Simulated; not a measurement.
# CaO (Fm-3m): V_Ca-H, q = +1

Aim: the structure, spin and electronic states of V_Ca-H in CaO (Fm-3m) with charge +1. The model is a cell of 54 host atoms with 1 Ca taken out and 1 H put in.

Main program and level: unnamed code; plane-wave PAW DFT, r2SCAN; relaxation and single points of a defect supercell at fixed charge in a uniform background.

### 1. The structure

The cell holds 54 atoms: 26 Ca, 27 O and 1 H. Its edges and angles: a = 10.173 Å, b = 10.173 Å, c = 10.173 Å, α = 60.0°, β = 60.0°, γ = 60.0°. It derives from CaO (space group Fm-3m). Nearest the centre at fractional (0.667, 0.667, 0.333): H54 at 1.40 Å, O28 at 2.40 Å, O44 at 2.40 Å, O32 at 2.40 Å, O34 at 2.40 Å, O46 at 2.40 Å, O50 at 2.40 Å, Ca21 at 3.39 Å. The cell carries charge +1.

Screening for the image-charge correction: ε∞ = 3.85, ε0 = 16.67, computed on the host (DFPT, PBEsol, on the r2SCAN cell), and a cell off the functional's own equilibrium shifts the ionic part.

The cell's shortest repeat is 10.2 Å.

### 2. Geometry, r2SCAN

Random displacements of about 0.05 Å break the site symmetry at the start, so that the relaxation can reach a distorted minimum if there is one. Forces are taken at one point at (¼, ¼, ¼). The cell holds 1 electron fewer than the neutral one, with a uniform background that keeps it neutral on the whole.

A first try with fixed occupations did not converge (60 cycles in all, 61 s). This run has a Fermi–Dirac width of 0.01 eV.

Contents of qp1.relax_smeared/input.yaml:

```yaml
crystal:
  lattice:
    - [0.0, 7.19307716, 7.19307716]
    - [7.19307716, 0.0, 7.19307716]
    - [7.19307716, 7.19307716, 0.0]
  atoms:
    - { symbol: Ca, position: [0.0, 0.0, 0.0] }
    - { symbol: O, position: [0.16666667, 0.16666667, 0.16666667] }
    - { symbol: Ca, position: [0.0, 0.0, 0.33333333] }
    - { symbol: O, position: [0.16666667, 0.16666667, 0.5] }
    - { symbol: Ca, position: [0.0, 0.0, 0.66666667] }
    - { symbol: O, position: [0.16666667, 0.16666667, 0.83333333] }
    - { symbol: Ca, position: [0.0, 0.33333333, 0.0] }
    - { symbol: O, position: [0.16666667, 0.5, 0.16666667] }
    - { symbol: Ca, position: [0.0, 0.33333333, 0.33333333] }
    - { symbol: O, position: [0.16666667, 0.5, 0.5] }
    - { symbol: Ca, position: [0.0, 0.33333333, 0.66666667] }
    - { symbol: O, position: [0.16666667, 0.5, 0.83333333] }
    - { symbol: Ca, position: [0.0, 0.66666667, 0.0] }
    - { symbol: O, position: [0.16666667, 0.83333333, 0.16666667] }
    - { symbol: Ca, position: [0.0, 0.66666667, 0.33333333] }
    - { symbol: O, position: [0.16666667, 0.83333333, 0.5] }
    - { symbol: Ca, position: [0.0, 0.66666667, 0.66666667] }
    - { symbol: O, position: [0.16666667, 0.83333333, 0.83333333] }
    - { symbol: Ca, position: [0.33333333, 0.0, 0.0] }
    - { symbol: O, position: [0.5, 0.16666667, 0.16666667] }
    - { symbol: Ca, position: [0.33333333, 0.0, 0.33333333] }
    - { symbol: O, position: [0.5, 0.16666667, 0.5] }
    - { symbol: Ca, position: [0.33333333, 0.0, 0.66666667] }
    - { symbol: O, position: [0.5, 0.16666667, 0.83333333] }
    - { symbol: Ca, position: [0.33333333, 0.33333333, 0.0] }
    - { symbol: O, position: [0.5, 0.5, 0.16666667] }
    - { symbol: Ca, position: [0.33333333, 0.33333333, 0.33333333] }
    - { symbol: O, position: [0.5, 0.5, 0.5] }
    - { symbol: Ca, position: [0.33333333, 0.33333333, 0.66666667] }
    - { symbol: O, position: [0.5, 0.5, 0.83333333] }
    - { symbol: Ca, position: [0.33333333, 0.66666667, 0.0] }
    - { symbol: O, position: [0.5, 0.83333333, 0.16666667] }
    - { symbol: Ca, position: [0.33333333, 0.66666667, 0.33333333] }
    - { symbol: O, position: [0.5, 0.83333333, 0.5] }
    - { symbol: Ca, position: [0.33333333, 0.66666667, 0.66666667] }
    - { symbol: O, position: [0.5, 0.83333333, 0.83333333] }
    - { symbol: Ca, position: [0.66666667, 0.0, 0.0] }
    - { symbol: O, position: [0.83333333, 0.16666667, 0.16666667] }
    - { symbol: Ca, position: [0.66666667, 0.0, 0.33333333] }
    - { symbol: O, position: [0.83333333, 0.16666667, 0.5] }
    - { symbol: Ca, position: [0.66666667, 0.0, 0.66666667] }
    - { symbol: O, position: [0.83333333, 0.16666667, 0.83333333] }
    - { symbol: Ca, position: [0.66666667, 0.33333333, 0.0] }
    - { symbol: O, position: [0.83333333, 0.5, 0.16666667] }
    - { symbol: Ca, position: [0.66666667, 0.33333333, 0.33333333] }
    - { symbol: O, position: [0.83333333, 0.5, 0.5] }
    - { symbol: Ca, position: [0.66666667, 0.33333333, 0.66666667] }
    - { symbol: O, position: [0.83333333, 0.5, 0.83333333] }
    - { symbol: Ca, position: [0.66666667, 0.66666667, 0.0] }
    - { symbol: O, position: [0.83333333, 0.83333333, 0.16666667] }
    - { symbol: O, position: [0.83333333, 0.83333333, 0.5] }
    - { symbol: Ca, position: [0.66666667, 0.66666667, 0.66666667] }
    - { symbol: O, position: [0.83333333, 0.83333333, 0.83333333] }
    - { symbol: H, position: [0.569342, 0.569342, 0.430658] }
  host:
    repeats: [3, 3, 3]
    atoms:
      - { symbol: Ca, position: [0.0, 0.0, 0.0] }
      - { symbol: O, position: [0.5, 0.5, 0.5] }
total_charge: 1
basis:
  ecutwfc: 500
  xc_grid: 2
hamiltonian:
  xc: r2scan
  pseudopotentials: { kind: paw, paw: { folder: soft_1 } }
kpoints:
  mp_grid: { grid: [1, 1, 1], shift: [0.25, 0.25, 0.25] }
scf:
  occupations: { method: fermi_dirac, width: 0.01 }
  max_iter: 60
output:
  forces: true
  charged_corrections:
    epsilon: 3.85
    static_epsilon: 16.67
    defect_position: [0.666667, 0.666667, 0.333333]
relax:
  f_tol: 0.02
  max_steps: 80
  random_displacement: { amplitude: 0.05, seed: 3565 }
checkpoint:
  write: "../qp1.relax_smeared.run"
  compress: false
  write_wavefunctions: true
  write_every: 100000
```

Run with:

```
dft run input.yaml --threads 4 --pin off --max-ram 15073MiB --backend cpu --events-out ev --progress --plain --runs-dir out
```

Numbers of over 12 decimals in the logs are rounded to 6 here.

What it wrote:

```text
[... repeated set-up lines and file paths are left out, and long positions are rounded to six places ...]
Engine: dft, aarch64-unknown-linux-gnu
Pseudopotentials: kind: paw
Pseudopotential: Ca, paw, valence charge 10, recommended cutoff 500 eV (meta_gga), soft_1/Ca.paw
Pseudopotential: O, paw, valence charge 6, recommended cutoff 500 eV (meta_gga), soft_1/O.paw
Pseudopotential: H, paw, valence charge 1, recommended cutoff 500 eV (meta_gga), soft_1/H.paw
Functional definition: r2SCAN
  parameter k0 = 0.174
  parameter k1 = 0.065
  parameter a1 = 4.9479
  exchange = r2scan_x(k0 = k0, k1 = k1, a1 = a1)
  correlation = r2scan_c
Crystal: 54 atoms, lattice volume = 744.345 Å³
Basis set: ecut = 500 eV, 18883 PW (Γ), exchange–correlation on 150×150×150 points (8 copies of the dense FFT grid, shifted against one another)
Bands: 265, of which v1, the nominal top of the filled ones, is band 211 counted from 1 (210 counted from 0)
Symmetry: 1 space group operations
k-points: 1
Non-local potential: Ca, projectors of the file, l = 0: 3, l = 1: 2, l = 2: 2
Non-local potential: O, projectors of the file, l = 0: 2, l = 1: 2, l = 2: 1
Non-local potential: H, projectors of the file, l = 0: 2, l = 1: 1
PAW form: soft (Blöchl's): semilocal exchange-correlation on the pseudo side does not see the compensation charge
PAW frozen core: Ca, regenerated for the run's functional (the file was generated under x = pbe(κ = 0.804, μ = 0.219515), c = pbe(β = 0.066725))
PAW frozen core: O, regenerated for the run's functional (the file was generated under x = pbe(κ = 0.804, μ = 0.219515), c = pbe(β = 0.066725))
PAW one-centre angular grid: Ca, 302 points (default); XC on 160 Gauss nodes
PAW one-centre angular grid: O, 302 points (default); XC on 160 Gauss nodes
PAW one-centre angular grid: H, 302 points (default); XC on 160 Gauss nodes
Initial density: superposition of atomic densities (chi_scale 0.1, normalization cell, long waves kept (reshape's long-wave potential 0.30 eV rms))
Initial wavefunctions: pseudopotential atomic-orbital guess
Functional: x = r2scan, c = r2scan; τ floored in thin density (d = 2e-4 eV/Å³)
SCF iter   1: F=—  HF=-62843.653229 eV  |F-HF|=—  |Δ(HF+E_count)|=         —  Δρ=9.36e-2  dr2=7.56e1  dr2_τ=1.67e0  ethr=3.10e-3  ⟨swp⟩=7.0  Hψ=1117  notcnv=0  defer=43
preconditioner: auto → Resta (q_TF=auto, 2.482 Å⁻¹)  ε∞=3.2  [insulator: Δε(μ)=0.072 eV  Ē_g=17.704 eV  σ=0.010 eV  W_gap=0.95  n_scr=180 (ndim 8)  ℏωp=26.2 eV  f_vac=0.000  D(μ)=10.51/eV (n_scr^D=58)  ε∞_Penn≈3.2]
SCF iter   2: F=—  HF=-62836.047546 eV  |F-HF|=—  |Δ(HF+E_count)|=    7.61e0  Δρ=6.34e-2  dr2=3.59e1  dr2_τ=3.16e0  ethr=3.10e-3  ⟨swp⟩=3.0  Hψ=609  notcnv=0  defer=47
SCF iter   3: F=—  HF=-62835.114453 eV  |F-HF|=—  |Δ(HF+E_count)|=   9.33e-1  Δρ=4.68e-2  dr2=1.99e1  dr2_τ=1.43e0  ethr=3.10e-3  ⟨swp⟩=3.0  Hψ=576  notcnv=0  defer=47
SCF iter   4: F=—  HF=-62834.805887 eV  |F-HF|=—  |Δ(HF+E_count)|=   3.09e-1  Δρ=4.44e-2  dr2=1.96e1  dr2_τ=1.09e0  ethr=3.10e-3  ⟨swp⟩=2.0  Hψ=418  notcnv=0  defer=47
SCF iter   5: F=—  HF=-62833.697374 eV  |F-HF|=—  |Δ(HF+E_count)|=    1.11e0  Δρ=2.26e-2  dr2=4.26e0  dr2_τ=3.83e-1  ethr=3.10e-3  ⟨swp⟩=2.0  Hψ=418  notcnv=0  defer=47
SCF iter   6: F=—  HF=-62833.837814 eV  |F-HF|=—  |Δ(HF+E_count)|=   1.40e-1  Δρ=3.10e-2  dr2=9.69e0  dr2_τ=4.96e-1  ethr=1.01e-3  ⟨swp⟩=3.0  Hψ=321  notcnv=0  defer=47  recentre
SCF iter   7: F=—  HF=-62833.528847 eV  |F-HF|=—  |Δ(HF+E_count)|=   3.09e-1  Δρ=1.54e-2  dr2=2.08e0  dr2_τ=6.93e-2  ethr=1.01e-3  ⟨swp⟩=2.0  Hψ=379  notcnv=0  defer=47
SCF iter   8: F=—  HF=-62833.947743 eV  |F-HF|=—  |Δ(HF+E_count)|=   4.19e-1  Δρ=3.35e-2  dr2=1.23e1  dr2_τ=4.22e-1  ethr=4.92e-4  ⟨swp⟩=3.0  Hψ=312  notcnv=0  defer=47  recentre
SCF iter   9: F=—  HF=-62833.443797 eV  |F-HF|=—  |Δ(HF+E_count)|=   5.04e-1  Δρ=1.16e-2  dr2=1.44e0  dr2_τ=3.43e-2  ethr=4.92e-4  ⟨swp⟩=3.0  Hψ=259  notcnv=0  defer=47
SCF iter  10: F=—  HF=-62833.409669 eV  |F-HF|=—  |Δ(HF+E_count)|=   3.41e-2  Δρ=1.28e-2  dr2=1.68e0  dr2_τ=5.12e-2  ethr=3.40e-4  ⟨swp⟩=2.0  Hψ=308  notcnv=0  defer=47
SCF iter  11: F=—  HF=-62833.507099 eV  |F-HF|=—  |Δ(HF+E_count)|=   9.74e-2  Δρ=2.44e-2  dr2=6.05e0  dr2_τ=2.11e-1  ethr=3.40e-4  ⟨swp⟩=2.0  Hψ=231  notcnv=0  defer=47  recentre
SCF iter  12: F=—  HF=-62833.412257 eV  |F-HF|=—  |Δ(HF+E_count)|=   9.48e-2  Δρ=1.55e-2  dr2=2.52e0  dr2_τ=8.48e-2  ethr=3.40e-4  ⟨swp⟩=2.0  Hψ=232  notcnv=0  defer=47
SCF iter  13: F=—  HF=-62833.369343 eV  |F-HF|=—  |Δ(HF+E_count)|=   4.29e-2  Δρ=1.11e-2  dr2=1.31e0  dr2_τ=4.24e-2  ethr=3.40e-4  ⟨swp⟩=1.0  Hψ=218  notcnv=0  defer=47
SCF iter  14: F=—  HF=-62833.353031 eV  |F-HF|=—  |Δ(HF+E_count)|=   1.63e-2  Δρ=5.73e-3  dr2=3.41e-1  dr2_τ=1.13e-2  ethr=3.10e-4  ⟨swp⟩=1.0  Hψ=218  notcnv=0  defer=47
SCF iter  15: F=—  HF=-62833.350854 eV  |F-HF|=—  |Δ(HF+E_count)|=   2.18e-3  Δρ=1.00e-2  dr2=9.61e-1  dr2_τ=3.20e-2  ethr=8.09e-5  ⟨swp⟩=2.0  Hψ=391  notcnv=0  defer=47  recentre
SCF iter  16: F=—  HF=-62833.344586 eV  |F-HF|=—  |Δ(HF+E_count)|=   6.27e-3  Δρ=5.65e-3  dr2=3.15e-1  dr2_τ=5.91e-3  ethr=8.09e-5  ⟨swp⟩=1.0  Hψ=218  notcnv=0  defer=47
SCF iter  17: F=—  HF=-62833.338430 eV  |F-HF|=—  |Δ(HF+E_count)|=   6.16e-3  Δρ=3.92e-3  dr2=1.46e-1  dr2_τ=3.39e-3  ethr=7.48e-5  ⟨swp⟩=1.0  Hψ=218  notcnv=0  defer=47
SCF iter  18: F=—  HF=-62833.335882 eV  |F-HF|=—  |Δ(HF+E_count)|=   2.55e-3  Δρ=1.59e-3  dr2=2.37e-2  dr2_τ=1.33e-3  ethr=3.46e-5  ⟨swp⟩=1.0  Hψ=218  notcnv=0  defer=47
SCF iter  19: F=—  HF=-62833.335513 eV  |F-HF|=—  |Δ(HF+E_count)|=   3.69e-4  Δρ=5.00e-4  dr2=2.39e-3  dr2_τ=1.19e-4  ethr=5.61e-6  ⟨swp⟩=1.0  Hψ=218  notcnv=0  defer=47
SCF iter  20: F=—  HF=-62833.336889 eV  |F-HF|=—  |Δ(HF+E_count)|=   1.38e-3  Δρ=2.14e-4  dr2=3.59e-4  dr2_τ=2.16e-5  ethr=5.66e-7  ⟨swp⟩=2.0  Hψ=299  notcnv=0  defer=47
SCF iter  21: F=—  HF=-62833.336897 eV  |F-HF|=—  |Δ(HF+E_count)|=   8.14e-6  Δρ=1.36e-4  dr2=1.60e-4  dr2_τ=4.86e-6  ethr=8.51e-8  ⟨swp⟩=1.0  Hψ=218  notcnv=0  defer=47
SCF iter  22: F=—  HF=-62833.336901 eV  |F-HF|=—  |Δ(HF+E_count)|=   3.69e-6  Δρ=7.78e-5  dr2=7.04e-5  dr2_τ=3.14e-6  ethr=3.79e-8  ⟨swp⟩=1.0  Hψ=218  notcnv=0  defer=47
SCF iter  23: F=—  HF=-62833.336903 eV  |F-HF|=—  |Δ(HF+E_count)|=   2.03e-6  Δρ=4.14e-5  dr2=1.48e-5  dr2_τ=7.61e-7  ethr=1.67e-8  ⟨swp⟩=2.0  Hψ=223  notcnv=0  defer=47
SCF iter  24: F=-62833.336897 eV  HF=-62833.336903 eV  |F-HF|=6.67e-6  |Δ(HF+E_count)|=   7.00e-7  Δρ=3.47e-5  dr2=9.15e-6  dr2_τ=4.90e-7  ethr=2.37e-9  ⟨swp⟩=4.0  Hψ=571  notcnv=0
SCF 1 converged in 24 iterations: F = -62833.336897 eV  dr2 = 9.15e-6
  greatest PAW one-centre occupation: 0.995 electrons in one spin orbital (limit 2), on the Ca atom at site 14 (counted from 0), in its partial waves of l = 0
relax step   1: F+E_penalty+E_count = -62833.33689670 eV  Δ(F+E_penalty+E_count) = +0.000e0 eV  max|allowed force component| = 1.516e0 eV/Å  Δτ_max = 0.0000 Å  (24 SCF iters, dr2 threshold 1.00e-5 eV, accepted)
[... the SCF cycles and remarks between the steps are left out from here to the last step ...]
relax step   2: F+E_penalty+E_count = -62834.71941216 eV  Δ(F+E_penalty+E_count) = -1.383e0 eV  max|allowed force component| = 9.313e-1 eV/Å  Δτ_max = 0.1952 Å  (13 SCF iters, dr2 threshold 1.00e-4 eV, accepted)
relax step   3: F+E_penalty+E_count = -62834.86704858 eV  Δ(F+E_penalty+E_count) = -1.476e-1 eV  max|allowed force component| = 3.226e-1 eV/Å  Δτ_max = 0.0519 Å  (12 SCF iters, dr2 threshold 5.42e-5 eV, accepted)
relax step   4: F+E_penalty+E_count = -62834.89321123 eV  Δ(F+E_penalty+E_count) = -2.616e-2 eV  max|allowed force component| = 2.083e-1 eV/Å  Δτ_max = 0.0221 Å  (10 SCF iters, dr2 threshold 1.25e-5 eV, accepted)
relax step   5: F+E_penalty+E_count = -62834.89419818 eV  Δ(F+E_penalty+E_count) = -9.869e-4 eV  max|allowed force component| = 5.729e-3 eV/Å  Δτ_max = 0.0137 Å  (9 SCF iters, dr2 threshold 5.21e-6 eV, accepted)
iter 1 solved again at ethr=5.24e-10 eV; its pass at ethr=3.10e-3 eV (dr2=2.21e-6 eV) is discarded
SCF iter   1: F=—  HF=-62834.894200 eV  |F-HF|=—  |Δ(HF+E_count)|=         —  Δρ=1.31e-5  dr2=2.21e-6  dr2_τ=2.54e-8  ethr=5.24e-10  ⟨swp⟩=1.0  Hψ=736  notcnv=0  defer=47
SCF iter   2: F=—  HF=-62834.894200 eV  |F-HF|=—  |Δ(HF+E_count)|=   3.89e-9  Δρ=1.09e-5  dr2=1.56e-6  dr2_τ=1.34e-8  ethr=5.24e-10  ⟨swp⟩=1.0  Hψ=218  notcnv=0  defer=47
SCF iter   3: F=—  HF=-62834.894200 eV  |F-HF|=—  |Δ(HF+E_count)|=   3.84e-8  Δρ=9.63e-6  dr2=1.14e-6  dr2_τ=1.37e-8  ethr=3.70e-10  ⟨swp⟩=2.0  Hψ=326  notcnv=0  defer=47
SCF iter   4: F=—  HF=-62834.894200 eV  |F-HF|=—  |Δ(HF+E_count)|=   1.52e-7  Δρ=4.92e-6  dr2=3.16e-7  dr2_τ=3.67e-9  ethr=2.69e-10  ⟨swp⟩=2.0  Hψ=346  notcnv=0  defer=47
SCF iter   5: F=—  HF=-62834.894200 eV  |F-HF|=—  |Δ(HF+E_count)|=   1.37e-8  Δρ=3.33e-6  dr2=1.12e-7  dr2_τ=2.04e-9  ethr=7.49e-11  ⟨swp⟩=2.0  Hψ=296  notcnv=0  defer=47
SCF iter   6: F=-62834.894200 eV  HF=-62834.894200 eV  |F-HF|=5.75e-8  |Δ(HF+E_count)|=   7.04e-9  Δρ=2.34e-6  dr2=6.50e-8  dr2_τ=6.77e-10  ethr=2.37e-11  ⟨swp⟩=4.0  Hψ=591  notcnv=0
SCF 6 converged in 6 iterations: F = -62834.894200 eV  dr2 = 6.50e-8
relax step   6: F+E_penalty+E_count = -62834.89419980 eV  Δ(F+E_penalty+E_count) = -1.624e-6 eV  max|allowed force component| = 5.601e-3 eV/Å  Δτ_max = 0.0000 Å  (6 SCF iters, accepted)
NSCF: frozen V_eff on 1 k-points
the band table was solved once a step of the walk had ended and its energy, with any forces and stress, was formed, with the checks that follow a solve (1151 applications of the Hamiltonian). They found nothing against the state; [...]
iter 1 solved again at ethr=1.57e-11 eV; its pass at ethr=3.10e-3 eV (dr2=6.64e-8 eV) is discarded
SCF iter   1: F=—  HF=-62834.894200 eV  |F-HF|=—  |Δ(HF+E_count)|=         —  Δρ=2.34e-6  dr2=6.50e-8  dr2_τ=6.76e-10  ethr=1.57e-11  ⟨swp⟩=1.0  Hψ=736  notcnv=0
SCF iter   2: F=-62834.894200 eV  HF=-62834.894200 eV  |F-HF|=4.21e-8  |Δ(HF+E_count)|=  9.75e-10  Δρ=2.00e-6  dr2=4.70e-8  dr2_τ=3.88e-10  ethr=1.54e-11  ⟨swp⟩=2.0  Hψ=481  notcnv=0
SCF 7 converged in 2 iterations: F = -62834.894200 eV  dr2 = 4.70e-8
NSCF: frozen V_eff on 1 k-points
the band table was solved once a step of the walk had ended and its energy, with any forces and stress, was formed, with the checks that follow a solve (878 applications of the Hamiltonian). They found nothing against the state; [...]
SCF converged after 2 iterations
Free energy (F): -62834.894200 eV
Harris-Foulkes:  -62834.894200 eV  (|F-HF|=4.21e-8)
Internal energy: -62834.867507 eV  (E = F + TS)
E sigma→0 (E₀):  -62834.880854 eV
Entropy (-TS):   -0.026692 eV (-0.494 meV/atom)
Fermi energy:    6.937103 eV
--- Per-component energies (eV) ---
  E_band       = -3105.522163
  E_kinetic    = 11259.164244
  E_local      = -24420.099566  (includes V_loc(G=0)·N_el)
  E_nonlocal   = 3725.998680
  E_hartree    = 8197.613037
  E_xc         = -5271.366567
  E_vxc        = -7509.024075  (∫ρ·V_xc dr)
  E_paw        = -27093.478500  (= ΣΔE_a)
  E_vpaw       = -3019.882704  (= ΣTr[D̂ρ^β])
  E_aug_tail   = 0.007146  (compensation charges beyond the density's cutoff)
  E_vtau       = 463.089170  (kinetic-family band-sum trace: ∫τ·v_τ [+ j·A + Jᵃ·Aᵃ] dr)
  E_ewald      = -29226.106266
  E_core_change = -6.599714  (= ΣΔE_core)
  E_smearing   = -0.026692  (= −TS)
  E_closure    = 0.000000  (closes the sum)
  E_deformation_potential = 18.777909  (in the stress; not in F)
  Σ components = -62834.894200   (vs F -62834.894200, Δ=0.00e0)
--- Forces (eV/Å), atoms counted from 1 ---
  atom   1  Ca     0.00047105    -0.00014543    -0.00463733
  atom   2  O     -0.00048705    -0.00013235     0.00064013
  [... 25 atoms left out ...]
  atom  28  O     -0.00127349    -0.00121540    -0.00293061
  [... 3 atoms left out ...]
  atom  32  O      0.00081708    -0.00278378    -0.00023963
  atom  33  Ca     0.00076092     0.00226039     0.00046409
  atom  34  O      0.00119069     0.00028226     0.00024219
  atom  35  Ca    -0.00285247    -0.00010893     0.00015354
  [... 8 atoms left out ...]
  atom  44  O     -0.00174273     0.00037745    -0.00000111
  atom  45  Ca     0.00293277    -0.00112096    -0.00026071
  atom  46  O      0.00010245    -0.00146069    -0.00049995
  [... 3 atoms left out ...]
  atom  50  O     -0.00021823     0.00056469    -0.00056853
  [... 3 atoms left out ...]
  atom  54  H      0.00639564     0.00306201     0.00341143
  max |Σ_I F_I| component: 4.29e-2 eV/Å
--- Charged-cell corrections in eV (Makov–Payne, q = +1.000 e, ε = 16.670) ---
  F (periodic)     = -62834.894200  (uncorrected; the corrections below are reported, never added to it)
  E_corr1          = +0.137647  (monopole, q²α_M/2εL)
  F Makov-Payne    = -62834.756552  (F + E_corr1; no measured alignment; for a localised charge, not one spread in a band: unchecked)
  no potential alignment in this run, which stands beside a crystal: run the host's input off dft write-host-input, and read the two finished runs by dft place-levels (neither reads a slab, a wire or a sheet, whose cell leaves a vacuum)
--- Band table (eV) ---
  k-point 0: bands = ["-32.1638", "-31.9704", "-31.9522", "-31.9481", [... 257 left out ...] "15.5230", "15.5415", "15.5504", "15.5650"]
--- Relaxed structure (6 steps of the walk, 6 accepted, 0 SCFs on fresh bases) ---
  F+E_penalty+E_count = -62834.89419980 eV   max|allowed force component| = 5.601e-3 eV/Å
  atoms:
    - { symbol: Ca, position: [0.000785, 0.002193, -0.000785] }
    - { symbol: O, position: [0.165672, 0.167041, 0.167238] }
    [... 25 atoms left out ...]
    - { symbol: O, position: [0.503748, 0.505038, 0.496006] }
    [... 3 atoms left out ...]
    - { symbol: O, position: [0.485865, 0.843709, 0.157586] }
    - { symbol: Ca, position: [0.329001, 0.673939, 0.327607] }
    - { symbol: O, position: [0.486091, 0.843730, 0.513412] }
    - { symbol: Ca, position: [0.328823, 0.673728, 0.670849] }
    [... 8 atoms left out ...]
    - { symbol: O, position: [0.842398, 0.487158, 0.157554] }
    - { symbol: Ca, position: [0.672569, 0.330366, 0.327575] }
    - { symbol: O, position: [0.842423, 0.487413, 0.513446] }
    [... 3 atoms left out ...]
    - { symbol: O, position: [0.844364, 0.845742, 0.155502] }
    [... 3 atoms left out ...]
    - { symbol: H, position: [0.571541, 0.572632, 0.428419] }
```

Wall time 2.2 min (4 threads of Arm Neoverse V2, shared host); peak memory 1.9 GiB; 8.6 min of CPU time.

Relaxation path:

```
step  energy less that of the first step (eV)  largest force component (eV/Å)
   1                                   0.0000                          1.5163
   2                                  -1.3825                          0.9313
   3                                  -1.5302                          0.3226
   4                                  -1.5563                          0.2083
   5                                  -1.5573                          0.0057
   6                                  -1.5573                          0.0056
```

The atoms that moved most (Å, from the sites as typed, ahead of the random displacement, the mean shift of all atoms taken out):

```
atom      dx      dy      dz  length
 O44  -0.167   0.001  -0.028   0.169
 O50   0.000   0.000   0.168   0.168
 O32   0.001  -0.166  -0.027   0.168
 O46  -0.002   0.163  -0.026   0.165
 O34   0.163  -0.002  -0.026   0.165
Ca13   0.059   0.001  -0.063   0.086
Ca37   0.001   0.059  -0.063   0.086
Ca15  -0.001  -0.058  -0.059   0.082
```

The largest force component ends at 0.0056 eV/Å, within the tolerance of 0.02 eV/Å. The energy fell by 1.56 eV, counted from the randomly displaced start.

The atoms nearest to the centre after the run:

```
atom  distance (Å)
 H54         1.361
 O28         2.335
 O44         2.556
 O46         2.560
 O32         2.565
 O50         2.566
 O34         2.569
Ca13         3.299
Ca37         3.306
Ca15         3.308
Ca39         3.315
 Ca9         3.326
Ca49         3.326
Ca52         3.337
Ca21         3.340
```

Neighbours of the added atoms: H54: O28 0.97, Ca45 2.67, Ca33 2.67 Å.

(Continued in part 2 of 2.)

[Logs are printed without paths, hosts, clocks, repeated set-up lines and the standing remarks that a program may print on its own settings, such as how far it seeks lower states.]

[Hosts, paths, dates, database ids (printed as entryN), source tags and the programs' standing remarks are cut or masked in the printed files.]

[A defect's name tells the site on which it was built; relaxed atoms can leave that site.]

[For some hosts the program warned that the k-mesh of the response run may be too coarse for force constants and the static dielectric constant; such warnings are not shown here.]
